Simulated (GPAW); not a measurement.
# BN (P6_3mc): changed settings of a GW run in GPAW

What do changed inputs do to GW on BN (P6_3mc)?

Main program and level: GPAW 26.7.0; PBE and many-body steps on it, plane waves.

The database entry behind the starting cell has ideal inner coordinates that were not refined, so it need not match the best structure at ambient conditions.

## (1) The starting structure

Symmetry: P6_3mc, No. 186, hexagonal system. Conventional cell: a = 2.536 Å, b = 2.536 Å, c = 4.199 Å, α = 90.00°, β = 90.00°, γ = 120.00°. B has 4 N at 1.56 to 1.57 Å nearest. Nearest to N lie 4 B at 1.56 to 1.57 Å. Farther neighbours and most contacts between anions are not listed.

As a file:

```cif
data_structure
_symmetry_space_group_name_H-M 'P 1'
_symmetry_Int_Tables_number 1
_cell_length_a 2.5360
_cell_length_b 2.5360
_cell_length_c 4.1990
_cell_angle_alpha 90.000
_cell_angle_beta 90.000
_cell_angle_gamma 120.000
_cell_volume 23.39
loop_
_atom_site_label
_atom_site_type_symbol
_atom_site_fract_x
_atom_site_fract_y
_atom_site_fract_z
_atom_site_occupancy
B1 B 0.66667 0.33333 0.00000 1
B2 B 0.33333 0.66667 0.50000 1
N3 N 0.66667 0.33333 0.37500 1
N4 N 0.33333 0.66667 0.87500 1
```

The cell and positions come from the Crystallography Open Database and are kept as given unless a step says otherwise. This is not the form that BN usually takes at ambient conditions.

## (2) Base

This step: GPAW 26.7.0; G0W0 on PBE, plane waves, PAW.

Now the one-shot GW correction: screening in the RPA, then the self-energy of the levels asked for.

The input, run.py:

```python
import json
import numpy as np
from gpaw.mpi import world
from gpaw.response.g0w0 import G0W0

gw = G0W0('full.gpw',
    filename='gw',
    kpts=[0, 4, 14],
    bands=(6, 10),
    ecut=48,
    nbands=17,
    integrate_gamma='WS',
    ppa=True)
gw.calculate()
res = {mode: {k: v for k, v in r.items() if k != 'sigma_eskwn'}
       for mode, r in gw.all_results.items()}

if world.rank == 0:
    with open('result.json', 'w') as f:
        json.dump(res, f, default=lambda x: x.tolist())
```

Launch:

```bash
> mpirun -n 4 gpaw python run.py
```

Numbers of over 12 decimals in the logs are rounded to 6 here.

The program printed:

```text
Using integrator: PointIntegrator
FrequencyGridDescriptor(from 0.000+0.000j to 0.000+27.211j eV, 2 points)
Nonperiodic BCs:  [False False False]
Using integrator: PointIntegrator
FrequencyGridDescriptor(from 0.000+0.000j to 0.000+27.211j eV, 2 points)
Nonperiodic BCs:  [False False False]
  ___  _ _ _
 |   || | | |
 | | || | | |
 |__ ||_____|
 |___|

BZ k-points: Symmetries present (total): 6

  [... matrices ...]
144 k-points: 6 x 6 x 4 Monkhorst-Pack grid + [1/12,1/12,1/8]
24 k-points in the irreducible part of the Brillouin zone
       k-points in crystal coordinates                weights
   0:     0.00000000    0.00000000    0.00000000          1/144
   1:     0.00000000    0.00000000    0.25000000          2/144
   2:     0.00000000    0.00000000    0.50000000          1/144
   3:     0.16666667    0.00000000   -0.25000000          6/144
   4:     0.16666667    0.00000000    0.00000000          6/144
   5:     0.16666667    0.00000000    0.25000000          6/144
   6:     0.16666667    0.00000000    0.50000000          6/144
   7:     0.33333333   -0.16666667    0.00000000          6/144
   8:     0.33333333   -0.16666667    0.25000000         12/144
   9:     0.33333333   -0.16666667    0.50000000          6/144
          ...
  23:     0.50000000    0.50000000    0.50000000          3/144

Distributing spins, k-points and bands (1 x 3 x 4) over 4 processes
Number of blocks: 1

Quasi particle states:
k-points (IBZ indices): [0, 4, 14]
Band range: (6, 10)
  [... matrices ...]
Computational parameters:
Plane wave cut-off: 48 eV
Number of bands: 17
Coulomb cutoff: None
Broadening: 0.1 eV

fxc modes: GW
Kernel: RPA
Using Godby-Needs plasmon-pole approximation:
  Fitting energy: i*E0, E0 = 1.000 Hartree
Summing all q:

Calculating screened Coulomb potential
No Coulomb truncation
FrequencyGridDescriptor(from 0.000+0.000j to 0.000+27.211j eV, 2 points)
Removing empty qpoint cache files...

Calculating chi0 body with:
    Ground state adapter containing:
    Number of spins: 1
    Number of kpoints: 144
    Number of irreducible kpoints: 24
    Number of completely occupied states: 8
    Number of partially occupied states: 8
    Occupied states memory: 0.6591796875 M / cpu

    Linear response parametrization:
    q_c: [1.3877787807814457e-17, 1.3877787807814457e-17, 0.0]
    Number of frequency points: 2
    Planewave cutoff: 48.0
    Number of bands: 17
    Number of planewaves: 23
    Broadening (eta): 1e-06
    comm.size: 4
    kncomm.size: 4
    blockcomm.size: 1

    Memory estimate of potentially large arrays:
        chi0_wGG: 0.016144 M / cpu
Integrating chi0 body.

Symmetries of q_c:
    Direct symmetries (Uq -> q): 6
    Indirect symmetries (TUq -> q): 6
In total 12 allowed symmetries.

  [... matrices ...]
24 groups of equivalent kpoints. 83.333333% reduction.

Integral kind: response function
Integrating chi0 head and wings.

Symmetries of q_c:
    Direct symmetries (Uq -> q): 6
    Indirect symmetries (TUq -> q): 6
In total 12 allowed symmetries.

  [... matrices ...]
24 groups of equivalent kpoints. 83.333333% reduction.

Integral kind: response function wings

Calculating chi0 body with:
    Ground state adapter containing:
    Number of spins: 1
    Number of kpoints: 144
    Number of irreducible kpoints: 24
    Number of completely occupied states: 8
    Number of partially occupied states: 8
[... the further q-points ...]

Results:
f:      Occupation numbers
eps:     KS-eigenvalues [eV]
vxc:     KS vxc [eV]
exx:     Exact exchange [eV]
sigma:   Self-energies [eV]
dsigma:  Self-energy derivatives
Z:       Renormalization factors
qp:      QP-energies [eV]

k-point 0 (0): (0.000, 0.000, 0.000)                GW
band       f     eps     vxc     exx   sigma  dsigma       Z      qp
                                                                   GW
   6   1.000  10.426 -19.439 -22.997   3.963  -0.187   0.843  10.767
   7   1.000  10.427 -19.439 -22.997   3.962  -0.187   0.843  10.767
   8   0.000  18.850 -14.416  -7.760  -3.369  -0.163   0.860  21.676
   9   0.000  18.850 -14.416  -7.760  -3.369  -0.163   0.860  21.676

k-point 1 (4): (0.167, 0.000, 0.000)                GW
band       f     eps     vxc     exx   sigma  dsigma       Z      qp
                                                                   GW
   6   1.000   9.564 -18.812 -22.461   3.962  -0.189   0.841   9.828
   7   1.000   9.812 -19.084 -22.815   4.042  -0.189   0.841  10.074
[...]
k-point 2 (14): (0.333, 0.333, 0.000)                GW
band       f     eps     vxc     exx   sigma  dsigma       Z      qp
                                                                   GW
[...]
7   1.000   4.947 -16.901 -22.165   4.739  -0.221   0.819   4.517
   8   0.000  15.602 -12.200  -6.933  -3.002  -0.148   0.871  17.576
   9   0.000  23.973 -17.238  -8.877  -4.242  -0.201   0.833  27.404
```

The job ended after 10 s (4 MPI ranks of Arm Neoverse V2, shared host; peak memory 1.1 GiB; 40 s of CPU time).

This step gave:

```
G0W0 gap on the points computed              : 6.809 eV
least direct G0W0 gap on the computed points : 10.63 eV
Z at the valence top                         : 0.8427
Z at the conduction bottom                   : 0.8713
starting gap on the mesh                     : 5.175 eV
k of the valence top                         : 0, 0, 0
k of the conduction bottom                   : 0.3333, 0.3333, 0
```

The gap on the mesh goes from 5.18 eV to 6.81 eV, a correction of +1.63 eV.

## (3) Low response cutoff

Edit run.py of step 2 so:

```diff
@@ -9,4 +9,4 @@
     bands=(6, 10),
-    ecut=48,
-    nbands=17,
+    ecut=20,
+    nbands=27,
     integrate_gamma='WS',
```

Launch:

```bash
> mpirun -n 4 gpaw python run.py
```

The program printed:

```text
Using integrator: PointIntegrator
FrequencyGridDescriptor(from 0.000+0.000j to 0.000+27.211j eV, 2 points)
Nonperiodic BCs:  [False False False]
Using integrator: PointIntegrator
FrequencyGridDescriptor(from 0.000+0.000j to 0.000+27.211j eV, 2 points)
Nonperiodic BCs:  [False False False]
  ___  _ _ _
 |   || | | |
 | | || | | |
 |__ ||_____|
 |___|

BZ k-points: Symmetries present (total): 6

  [... matrices ...]
144 k-points: 6 x 6 x 4 Monkhorst-Pack grid + [1/12,1/12,1/8]
24 k-points in the irreducible part of the Brillouin zone
       k-points in crystal coordinates                weights
   0:     0.00000000    0.00000000    0.00000000          1/144
   1:     0.00000000    0.00000000    0.25000000          2/144
   2:     0.00000000    0.00000000    0.50000000          1/144
[...]
9:     0.33333333   -0.16666667    0.50000000          6/144
          ...
  23:     0.50000000    0.50000000    0.50000000          3/144

Distributing spins, k-points and bands (1 x 3 x 4) over 4 processes
Number of blocks: 1

Quasi particle states:
k-points (IBZ indices): [0, 4, 14]
Band range: (6, 10)
  [... matrices ...]
Computational parameters:
Plane wave cut-off: 20 eV
Number of bands: 27
Coulomb cutoff: None
Broadening: 0.1 eV

fxc modes: GW
Kernel: RPA
Using Godby-Needs plasmon-pole approximation:
  Fitting energy: i*E0, E0 = 1.000 Hartree
Summing all q:

Calculating screened Coulomb potential
No Coulomb truncation
FrequencyGridDescriptor(from 0.000+0.000j to 0.000+27.211j eV, 2 points)
Removing empty qpoint cache files...

Calculating chi0 body with:
    Ground state adapter containing:
    Number of spins: 1
    Number of kpoints: 144
    Number of irreducible kpoints: 24
    Number of completely occupied states: 8
[...]
comm.size: 4
    kncomm.size: 4
    blockcomm.size: 1

    Memory estimate of potentially large arrays:
        chi0_wGG: 0.000274658 M / cpu
Integrating chi0 body.

Symmetries of q_c:
    Direct symmetries (Uq -> q): 6
    Indirect symmetries (TUq -> q): 6
In total 12 allowed symmetries.

  [... matrices ...]
24 groups of equivalent kpoints. 83.333333% reduction.

Integral kind: response function
Integrating chi0 head and wings.

Symmetries of q_c:
    Direct symmetries (Uq -> q): 6
    Indirect symmetries (TUq -> q): 6
In total 12 allowed symmetries.

  [... matrices ...]
24 groups of equivalent kpoints. 83.333333% reduction.

Integral kind: response function wings

Calculating chi0 body with:
    Ground state adapter containing:
    Number of spins: 1
    Number of kpoints: 144
    Number of irreducible kpoints: 24
    Number of completely occupied states: 8
    Number of partially occupied states: 8
[... the further q-points ...]

Results:
f:      Occupation numbers
eps:     KS-eigenvalues [eV]
vxc:     KS vxc [eV]
exx:     Exact exchange [eV]
sigma:   Self-energies [eV]
dsigma:  Self-energy derivatives
Z:       Renormalization factors
qp:      QP-energies [eV]

k-point 0 (0): (0.000, 0.000, 0.000)                GW
band       f     eps     vxc     exx   sigma  dsigma       Z      qp
                                                                   GW
   6   1.000  10.426 -19.439 -22.997   3.406  -0.157   0.864  10.294
   7   1.000  10.427 -19.439 -22.997   3.406  -0.157   0.864  10.294
   8   0.000  18.850 -14.416  -7.760  -3.904  -0.156   0.865  21.231
[...]
k-point 1 (4): (0.167, 0.000, 0.000)                GW
band       f     eps     vxc     exx   sigma  dsigma       Z      qp
                                                                   GW
[...]
k-point 2 (14): (0.333, 0.333, 0.000)                GW
band       f     eps     vxc     exx   sigma  dsigma       Z      qp
                                                                   GW
[...]
8   0.000  15.602 -12.200  -6.933  -3.730  -0.149   0.871  16.940
   9   0.000  23.973 -17.238  -8.877  -4.761  -0.182   0.846  27.020
```

Run time: 13 s. Hardware: 4 MPI ranks; peak memory 1.1 GiB.

This step gave:

```yaml
g0w0_gap_on_the_points_computed: 6.646 eV
least_direct_g0w0_gap_on_the_computed_points: 10.57 eV
z_at_the_valence_top: 0.8641
z_at_the_conduction_bottom: 0.8705
starting_gap_on_the_mesh: 5.175 eV
k_of_the_valence_top: 0, 0, 0
k_of_the_conduction_bottom: 0.3333, 0.3333, 0
```

## (4) Response cutoff of 2 eV

Edit run.py of step 3 so:

```diff
@@ -9,4 +9,4 @@
     bands=(6, 10),
-    ecut=20,
-    nbands=27,
+    ecut=2,
+    nbands=28,
     integrate_gamma='WS',
```

Launch:

```bash
> mpirun -n 4 gpaw python run.py
```

The program printed:

```text
Using integrator: PointIntegrator
FrequencyGridDescriptor(from 0.000+0.000j to 0.000+27.211j eV, 2 points)
Nonperiodic BCs:  [False False False]
Using integrator: PointIntegrator
FrequencyGridDescriptor(from 0.000+0.000j to 0.000+27.211j eV, 2 points)
Nonperiodic BCs:  [False False False]
  ___  _ _ _
 |   || | | |
 | | || | | |
 |__ ||_____|
 |___|

BZ k-points: Symmetries present (total): 6

  [... matrices ...]
144 k-points: 6 x 6 x 4 Monkhorst-Pack grid + [1/12,1/12,1/8]
24 k-points in the irreducible part of the Brillouin zone
       k-points in crystal coordinates                weights
   0:     0.00000000    0.00000000    0.00000000          1/144
   1:     0.00000000    0.00000000    0.25000000          2/144
   2:     0.00000000    0.00000000    0.50000000          1/144
[...]
9:     0.33333333   -0.16666667    0.50000000          6/144
          ...
  23:     0.50000000    0.50000000    0.50000000          3/144

Distributing spins, k-points and bands (1 x 3 x 4) over 4 processes
Number of blocks: 1

Quasi particle states:
k-points (IBZ indices): [0, 4, 14]
Band range: (6, 10)
  [... matrices ...]
Computational parameters:
Plane wave cut-off: 2 eV
Number of bands: 28
Coulomb cutoff: None
Broadening: 0.1 eV

fxc modes: GW
Kernel: RPA
Using Godby-Needs plasmon-pole approximation:
  Fitting energy: i*E0, E0 = 1.000 Hartree
Summing all q:

Calculating screened Coulomb potential
No Coulomb truncation
FrequencyGridDescriptor(from 0.000+0.000j to 0.000+27.211j eV, 2 points)
Removing empty qpoint cache files...

Calculating chi0 body with:
    Ground state adapter containing:
    Number of spins: 1
    Number of kpoints: 144
    Number of irreducible kpoints: 24
    Number of completely occupied states: 8
    Number of partially occupied states: 8
    Occupied states memory: 0.6591796875 M / cpu

    Linear response parametrization:
    q_c: [1.3877787807814457e-17, 1.3877787807814457e-17, 0.0]
    Number of frequency points: 2
    Planewave cutoff: 2.0
    Number of bands: 28
    Number of planewaves: 1
    Broadening (eta): 1e-06
    comm.size: 4
    kncomm.size: 4
    blockcomm.size: 1

    Memory estimate of potentially large arrays:
        chi0_wGG: 3.0517578125e-05 M / cpu
Integrating chi0 body.

Symmetries of q_c:
    Direct symmetries (Uq -> q): 6
    Indirect symmetries (TUq -> q): 6
In total 12 allowed symmetries.

  [... matrices ...]
24 groups of equivalent kpoints. 83.333333% reduction.

Integral kind: response function
Integrating chi0 head and wings.

Symmetries of q_c:
    Direct symmetries (Uq -> q): 6
    Indirect symmetries (TUq -> q): 6
In total 12 allowed symmetries.

  [... matrices ...]
24 groups of equivalent kpoints. 83.333333% reduction.

Integral kind: response function wings

Calculating chi0 body with:
    Ground state adapter containing:
    Number of spins: 1
    Number of kpoints: 144
    Number of irreducible kpoints: 24
    Number of completely occupied states: 8
    Number of partially occupied states: 8
    Occupied states memory: 0.6591796875 M / cpu

    Linear response parametrization:
    q_c: [1.3877787807814457e-17, 1.3877787807814457e-17, 0.25]
    Number of frequency points: 2
    Planewave cutoff: 2.0
    Number of bands: 28
    Number of planewaves: 1
    Broadening (eta): 1e-06
    comm.size: 4
    kncomm.size: 4
    blockcomm.size: 1

    Memory estimate of potentially large arrays:
        chi0_wGG: 3.0517578125e-05 M / cpu
Integrating chi0 body.

Symmetries of q_c:
    Direct symmetries (Uq -> q): 6
    Indirect symmetries (TUq -> q): 0
In total 6 allowed symmetries.

  [... matrices ...]
40 groups of equivalent kpoints. 72.222222% reduction.

Integral kind: response function

[... 1 further calls ...]

--- the script ended with ---
ValueError: zero-size array to reduction operation maximum which has no identity
```

The job ended after 13 s (4 MPI ranks; peak memory 0.91 GiB).

The run stopped with an error after 13 s.

The program's words: ValueError: zero-size array to reduction operation maximum which has no identity

The fault put into this input: response cutoff of 2 eV.

## (5) The runs together

Times are wall times on 4 MPI ranks of Arm Neoverse V2, shared host, good to a factor of about two.

```
                run   mesh  bands  screening cutoff (eV)  DFT gap (eV)  gap on the mesh (eV)  direct (eV)  time
               base  6×6×4     17                     48         5.175                 6.809       10.629  10 s
low response cutoff  6×6×4     27                     20         5.175                 6.646       10.574  13 s
```

## (6) What came out

| Property | Result |
| --- | --- |
| base | 6.809 eV |
| low response cutoff | 6.646 eV |
| known limits | not at the basis limit; coarse k mesh |

**Reading.** Low response cutoff: −0.163 eV against base (keys changed: ecut_chi and nbands; the shift is their joint effect). Bands and cutoff are finite, so the gap is not at the basis limit. The miss can reach some tenths of an eV and take either sign; the mesh is an error of its own. These stock PAW sets were not made for GW. In the G0W0 runs levels were corrected at 3 k points alone, so a gap called «on the mesh» is the least over those, and an edge elsewhere would be missed. The 6×6×4 mesh is coarse for this cell, which bears on the long-range parts of exchange and screening.

[Paths, hosts, dates, memory and timing lines, banners, echoed tables and standing remarks are left out of the program output.]

[Logs are printed without paths, hosts, clocks, repeated set-up lines and the standing remarks that a program may print on its own settings, such as how far it seeks lower states.]

[Runs of the session that timed out or met a known fault of the program may be left out.]

[Hosts, paths, dates, database ids (printed as entryN), source tags and the programs' standing remarks are cut or masked in the printed files.]
